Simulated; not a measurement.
# From HSE06 to G0W0: SnSe (Pnma)

Wanted: the gap of SnSe (Pnma) with a many-body correction, and the time that it takes.

Calculated with an electronic-structure code; HSE06, then G0W0 on it, plane waves, PAW.

**The experiments to reproduce.**

- Gap 0.99 eV: fundamental indirect gap E0 (VBM on Gamma-X to CBM on Gamma-Y); x-polarised optical absorption, Tauc plot; 20 K; bulk crystal (exfoliated Bridgman single crystal, intrinsic p-type) (“Linear dichroism of the optical properties of SnS and SnSe van der Waals crystals”, 2024, arxiv:2409.17412).

- Gap 1.07 eV: lowest direct transition E1, y-polarised, valley on Gamma-Y (PR value); photoreflectance, Aspnes fit; 20 K; bulk crystal (exfoliated Bridgman single crystal) (“Linear dichroism of the optical properties of SnS and SnSe van der Waals crystals”, 2024, arxiv:2409.17412).

- Gap 0.923 eV: experimental band gap quoted from earlier work; bulk crystal (literature SnSe) (quoted in “Giant Seebeck effect in Ge-doped SnSe”, 2016, pmc:4890000).

- Gap 0.8 eV: indirect optical gap from linear fit of optical conductivity (2D indirect-gap form, phonon energy neglected); optical reflectance, Kramers-Kronig; 300 K; bulk crystal (Bridgman single crystal, freshly cleaved, unintentionally p-type) (“Quasi-two-dimensional thermoelectricity in SnSe”, 2018, arxiv:1802.08069).

- Gap 0.86 eV: band gap at room temperature, lower end of reported range; earlier reports; 300 K; bulk crystal (quoted in “Direct observation of double valence-band extrema and anisotropic effective masses of the thermoelectric material SnSe”, 2017, arxiv:1712.09198).

This is a selection; 1 further report is not listed.

Most raw output is cut from this account.

In doubt: masses and optical values from hybrid runs of this build are listed as unsure (step 3), which bears on the screening that GW takes from such a start.

### Step 1. Set-up

Symmetry: Pnma, No. 62, orthorhombic system. Conventional cell: a = 11.502 Å, b = 4.154 Å, c = 4.444 Å, α = 90.00°, β = 90.00°, γ = 90.00°. Nearest to Sn lie 5 Se at 2.77 to 3.32 Å. Nearest to Se lie 5 Sn at 2.77 to 3.32 Å. Farther neighbours and most contacts between anions are not listed.

Geometry: measured lattice cell, ions relaxed with PBE; the structure entry is the Materials Project's. The runs that relaxed it are not among those shown. The default PAW set here is soft_2. Its files were made with PBE.

### Step 2. The starting point: HSE06

HSE06 mixes in a quarter of exact exchange at short range.

This step: DFT, HSE06, plane waves, PAW.

input.yaml

```yaml
crystal:
  lattice:
    - [11.5022, 0.0, 0.0]
    - [0.0, 4.154, 0.0]
    - [0.0, 0.0, 4.4445]
  atoms:
    - { symbol: Sn, position: [0.6180906623, 0.75, 0.397535038] }
    - { symbol: Sn, position: [0.8819093377, 0.25, 0.897535038] }
    - { symbol: Sn, position: [0.3819093377, 0.25, 0.602464962] }
    - { symbol: Sn, position: [0.1180906623, 0.75, 0.102464962] }
    - { symbol: Se, position: [0.1433532693, 0.25, 0.5232051378] }
    - { symbol: Se, position: [0.6433532693, 0.25, 0.9767948622] }
    - { symbol: Se, position: [0.3566467307, 0.75, 0.0232051378] }
    - { symbol: Se, position: [0.8566467307, 0.75, 0.4767948622] }
kpoints:
  mp_grid: { grid: [2, 4, 4] }
  band_path:
    path:
      - [0.0, 0.0, 0.0]
      - [0.5, 0.0, 0.0]
      - [0.5, 0.5, 0.0]
      - [0.0, 0.5, 0.0]
      - [0.0, 0.0, 0.5]
      - [0.5, 0.0, 0.5]
      - [0.5, 0.5, 0.5]
      - [0.0, 0.5, 0.5]
      - [0.0, 0.0, 0.35]
      - [0.0, 0.3333333333, 0.0]
    npoints: 1
hamiltonian:
  xc: hse06
scf:
  occupations: { method: fixed }
  n_extra_bands: 6
output:
  eigenvalues: true
  write_density: true
  write_potential: true
  elf: true
  volumetric_format: npy
```

The run is started by

```bash
$ dft run input.yaml --threads 3 --pin off --max-ram 92160MiB --backend cuda --events-out ev --progress --plain --runs-dir out --devices 1 --max-vram 13GiB
```

Elapsed: 45 s, on 1 × NVIDIA H100 80GB HBM3 (shared by 6 runs) with 3 threads of AMD EPYC 7R13 (Zen 3), shared host; peak memory 1.6 GiB.

Numbers from this step:

| Item | Value |
| --- | --- |
| gap | 0.8620 eV |
| valence top at | k = (0.000, 0.000, 0.350) |
| conduction bottom at | k = (0.000, 0.333, 0.000) |
| least direct gap | 1.044 eV |
| exact-exchange fraction | 0.25 |

Over mesh and listed points the gap is 0.862 eV, from k = (0.000, 0.000, 0.350) to k = (0.000, 0.333, 0.000). The least direct gap found is 1.044 eV, at k = (0.000, 0.333, 0.000). On the 2×4×4 mesh alone the same run gives 1.194 eV, so that mesh misses an edge of HSE06: 1.194 − 0.862 = +0.332 eV.

ELF in the ac plane at fractional y = 0.250, with atoms of Sn and Se within 0.2 Å of it. It is the smooth field of the valence electrons, not physical close to the nuclei.

Values, 7 rows by 16 columns, each cell a mean:
```
0.27 0.15 0.24 0.14 0.08 0.16 0.19 0.12 0.48 0.76 0.45 0.75 0.43 0.14 0.03 0.37
0.24 0.64 0.75 0.59 0.24 0.24 0.24 0.30 0.27 0.71 0.78 0.66 0.28 0.23 0.20 0.32
0.44 0.79 0.56 0.76 0.41 0.14 0.03 0.36 0.25 0.22 0.35 0.21 0.10 0.18 0.22 0.15
0.50 0.71 0.33 0.73 0.46 0.25 0.20 0.46 0.27 0.06 0.06 0.04 0.04 0.08 0.08 0.05
0.26 0.68 0.72 0.66 0.29 0.27 0.41 0.42 0.11 0.21 0.34 0.21 0.05 0.06 0.08 0.05
0.10 0.28 0.45 0.29 0.06 0.07 0.12 0.07 0.21 0.63 0.72 0.61 0.24 0.24 0.38 0.35
0.24 0.06 0.07 0.04 0.03 0.06 0.06 0.04 0.47 0.72 0.42 0.73 0.45 0.28 0.27 0.49
```
Columns run along a (11.5 Å), rows up along c (4.4 Å). Atoms in or near the plane, at fractional coordinates: Sn at (0.88, 0.90), Sn at (0.38, 0.60), Se at (0.14, 0.52), Se at (0.64, 0.98).

Valence density in the ac plane at fractional y = 0.250, with atoms of Sn and Se within 0.2 Å of it. It is the smooth field of the valence electrons, not physical close to the nuclei.

Ten steps, logarithmic in the rise over the least value, from '0' (0 e/Å³) to '9' (29 e/Å³), each cell a mean:
```
00000000000000000136995211478741
00000000000111000124653211478741
00011110001343200012221101245421
00124321113676310000110000122210
01258742114787410000000000000000
01369952113676310000000000000000
01258742112343210000000000000000
00123321000111100000000000000000
00011110000000000000110000000000
00000000000000000012221100001000
00000000000000000023553110122210
00000000000000000136995211255521
```
Columns run along a (11.5 Å), rows up along c (4.4 Å). Atoms in or near the plane, at fractional coordinates: Sn at (0.88, 0.90), Sn at (0.38, 0.60), Se at (0.14, 0.52), Se at (0.64, 0.98).

### Step 3. The quasiparticle correction

G0W0 replaces the xc potential by a self-energy built once from the orbitals of the start. Levels are corrected in the window of bands that the input names, at points of the mesh.

This step: G0W0 on HSE06, plane waves, PAW.

input.yaml, the sections that differ from step 2:

```yaml
kpoints:
  mp_grid: { grid: [2, 4, 4] }
scf:
  occupations: { method: fixed }
gw:
  n_empty_bands: 453
  ecut_chi: 96
  qp_bands: [v2, c2]
  qp_kpoints: band_edges
  screening: { model: contour_deformation }
# crystal, hamiltonian: as in step 2
# output: removed
```

Run time: 2 min. Hardware: 1 × NVIDIA H100 80GB HBM3 (shared by 6 runs) with 3 threads; peak memory 3.1 GiB.

This step gave:

```yaml
bands_summed: 513
rpa_eps_infinity_on_this_mesh_eigenvalues: 12.19, 13.34, 16.70
plane_waves_in_the_screening_matrix: 459
q_points_in_the_mesh: 32
g0w0_gap_over_the_corrected_points: 1.227 eV
k_of_the_valence_top: -0.5, 0, -0.5
k_of_the_conduction_bottom: 0, 0, 0
starting_gap_on_the_mesh: 1.194 eV
z_at_the_valence_top: 0.7819
z_at_the_conduction_bottom: 0.7943
least_direct_g0w0_gap_over_the_corrected_points: 1.671 eV
```

Over 9 of 18 irreducible mesh points the G0W0 gap is 1.227 eV, from k = (-0.500, 0.000, -0.500) to k = Γ. The HSE06 gap of this run on the mesh is 1.194 eV. The two states that bound the G0W0 gap lie that far apart at the start, so the correction of the gap is 1.227 − 1.194 = +0.033 eV.

Labels follow the order of the start: v1 is the top filled band, c1 the lowest empty one; levels that stay degenerate share a row, the window can cut a multiplet, doubted levels are not marked in this list, bands outside the window were not corrected, and the list may be a part of the corrected levels. The levels before and after the correction (eV, zero at the valence-band top of each column):

|  | conduction bottom | valence top |
| --- | --- | --- |
| HSE06 | 1.19 | 0.00 |
| G0W0 | 1.23 | 0.00 |

|  | level | occupation | energy (eV) |
| --- | --- | --- | --- |
| HSE06 | Γ v2 | 2 | -0.749 |
| HSE06 | Γ v1 | 2 | -0.505 |
| HSE06 | Γ c1 | 0 | 1.194 |
| HSE06 | Γ c2 | 0 | 3.647 |
| HSE06 | (-0.5 0 -0.5) v2-v1 | 2 | 0.000 |
| HSE06 | (-0.5 0 -0.5) c1-c2 | 0 | 1.771 |
| G0W0 | Γ v2 | 2 | -0.686 |
| G0W0 | Γ v1 | 2 | -0.444 |
| G0W0 | Γ c1 | 0 | 1.227 |
| G0W0 | Γ c2 | 0 | 3.663 |
| G0W0 | (-0.5 0 -0.5) v2-v1 | 2 | 0.000 |
| G0W0 | (-0.5 0 -0.5) c1-c2 | 0 | 1.824 |

The parts of the quasiparticle energy for the two states that bound the G0W0 gap, in eV on the run's own scale (QP = start + Σx + Σc − Vxc, with Σc at the quasiparticle energy):

| edge | k | band | start | Σx | Σc | Vxc | Z | QP |
| --- | --- | --- | --- | --- | --- | --- | --- | --- |
| valence top | (-0.500, 0.000, -0.500) | 59 | 8.675 | −15.571 | 0.436 | −15.047 | 0.782 | 8.587 |
| conduction bottom | Γ | 61 | 9.869 | −8.233 | −3.263 | −11.441 | 0.794 | 9.814 |

For a hybrid start, Vxc holds its share of exact exchange.

### Step 4. Side by side

Each gap is the least one over the points named; times are wall times on shared hosts, not benchmarks. A G0W0 time includes the run's own self-consistent start. Runs with listed points see these and the mesh alone, so an edge that moves elsewhere is missed.

| level | mesh | files, cutoff | bands summed, screening | points | gap (eV) | valence top | conduction bottom | least direct gap (eV) | time |
| --- | --- | --- | --- | --- | --- | --- | --- | --- | --- |
| HSE06 | 2×4×4 | soft_2 PAW, 420 eV | - | mesh and listed points | 0.862 | (0.000, 0.000, 0.350) | (0.000, 0.333, 0.000) | 1.044 | 45 s |
| G0W0@HSE06 | 2×4×4 | soft_2 PAW, 420 eV | 513, 96 eV | 9 of 18 irreducible mesh points | 1.227 | (-0.500, 0.000, -0.500) | Γ | 1.671 | 2 min |

Computed less measured, in eV, for the reports listed at the start; nothing is added to the computed values:

| row | computed (eV) | 0.99 eV (2024) | 1.07 eV (2024) | 0.923 eV (quoted 2016) | 0.8 eV (2018) | 0.86 eV (quoted 2017) |
| --- | --- | --- | --- | --- | --- | --- |
| HSE06, gap | 0.862 | −0.128 | −0.208 | −0.061 | +0.062 | +0.002 |
| G0W0@HSE06, gap | 1.227 | +0.237 | +0.157 | +0.304 | +0.427 | +0.367 |
| G0W0@HSE06, least direct gap | 1.671 | +0.681 | +0.601 | +0.748 | +0.871 | +0.811 |

### Step 5. Outcome

```
HSE06 gap over mesh and listed points               : 0.862 eV, from k = (0.000, 0.000, 0.350) to k = (0.000, 0.333, 0.000)
G0W0@HSE06 gap over 9 of 18 irreducible mesh points : 1.227 eV, from k = (-0.500, 0.000, -0.500) to k = Γ
GW settings                                         : 2×4×4 mesh, 453 empty bands, screening to 96 eV
known limits                                        : finite bands, screening cutoff and k mesh; no spin-orbit coupling in G0W0
```

**Reading.** Over 9 of 18 irreducible mesh points the G0W0 gap is 1.227 eV, from k = (-0.500, 0.000, -0.500) to k = Γ. The HSE06 gap of this run on the mesh is 1.194 eV. The two states that bound the G0W0 gap lie that far apart at the start, so the correction of the gap is 1.227 − 1.194 = +0.033 eV. The valence state moves by 8.587 − 8.675 = −0.088 eV and the conduction state by 9.814 − 9.869 = −0.055 eV, on the run's own scale; how far single levels stand from their limit in bands is not shown. Over mesh and listed points, HSE06 puts the valence top at k = (0.000, 0.000, 0.350) and conduction bottom at k = (0.000, 0.333, 0.000), where no G0W0 correction was computed. The G0W0 gap over the whole zone is therefore not known from this run; at its settings it can only be equal to or under the 1.227 eV found, and no correction is carried over from another point. For the start itself the gap is 0.862 eV over mesh and listed points and 1.194 eV on the mesh of the G0W0 run. No second run with other bands and screening cutoff is shown, so the distance to the basis limit is not known. On another start, G0W0@PBE runs of this series (2×4×4 mesh, soft_2 PAW; not shown as steps) give 0.944 eV with 220 bands and 48 eV, 1.072 eV with 513 bands and 96 eV and 1.152 eV with 1035 bands and 160 eV. G0W0 on other starts in this series, not shown as steps and not all at these settings: 1.072 eV on PBE (2×4×4, soft_2 PAW, 513 bands, 96 eV) and 1.079 eV on LDA (2×4×4, soft_2 PAW, 513 bands, 96 eV). Two runs of this series at another level, not shown as steps, test spin-orbit coupling. PBE+SOC against PBE: 0.426 − 0.453 = −0.027 eV, with the same mesh, set of files (read in its fully relativistic form for the spin-orbit run) and cutoff, and both edges at the same k points. The spin-orbit run sees mesh and listed points alone, so its gap is an upper bound: the coupling can move an edge off these points, and the change over the zone, its sign included where it is small, is not known. What spin-orbit coupling does to the G0W0 levels was not computed, so no sum with the G0W0 gap is formed. Against experiment, G0W0@HSE06 at 1.227 eV lies +0.237 eV from 0.99 eV (2024), +0.157 eV from 1.07 eV (2024), +0.304 eV from 0.923 eV (quoted 2016), +0.427 eV from 0.8 eV (2018) and +0.367 eV from 0.86 eV (quoted 2017). The reports themselves run from 0.8 eV to 1.07 eV. The differences hold parts that these runs do not separate: finite bands, cutoffs and mesh, points of the zone that were not corrected, the start of G0W0, spin-orbit coupling missing from it, static nuclei, no electron-hole attraction, and what each experiment reads as the gap. How much each gives is not known from the steps shown. The G0W0 runs are scalar-relativistic. No pair of G0W0 runs that differ in the mesh alone is shown (2×4×4 is a supercell whose nearest images lie 17 Å apart), so the error from the mesh is not known here. G0W0 is shown with one set of atomic data (soft_2 PAW), so the error from the files is not known here.

[Paths, hosts, dates, memory and timing lines, banners, echoed tables and standing remarks are left out of the program output.]

[Logs are printed without paths, hosts, clocks, repeated set-up lines and the standing remarks that a program may print on its own settings, such as how far it seeks lower states.]

[Runs of the session that timed out or met a known fault of the program may be left out.]

[Cells called generated may have been cut or substituted from an entry of the Crystallography Open Database or the Materials Project.]

[Hosts, paths, dates, database ids (printed as entryN), source tags and the programs' standing remarks are cut or masked in the printed files.]

[Where an RPA ε∞ is given, it is that of the G0W0 mesh and is not shown converged in it. Names of k-points follow the symmetry that the program found, which can be lower than the space group named. Band edges on a path are those of the sampled points; other points can move an edge, and change direct to indirect where valleys lie close.]

[Hybrid gaps are those of their k-mesh and are not shown converged in it.]
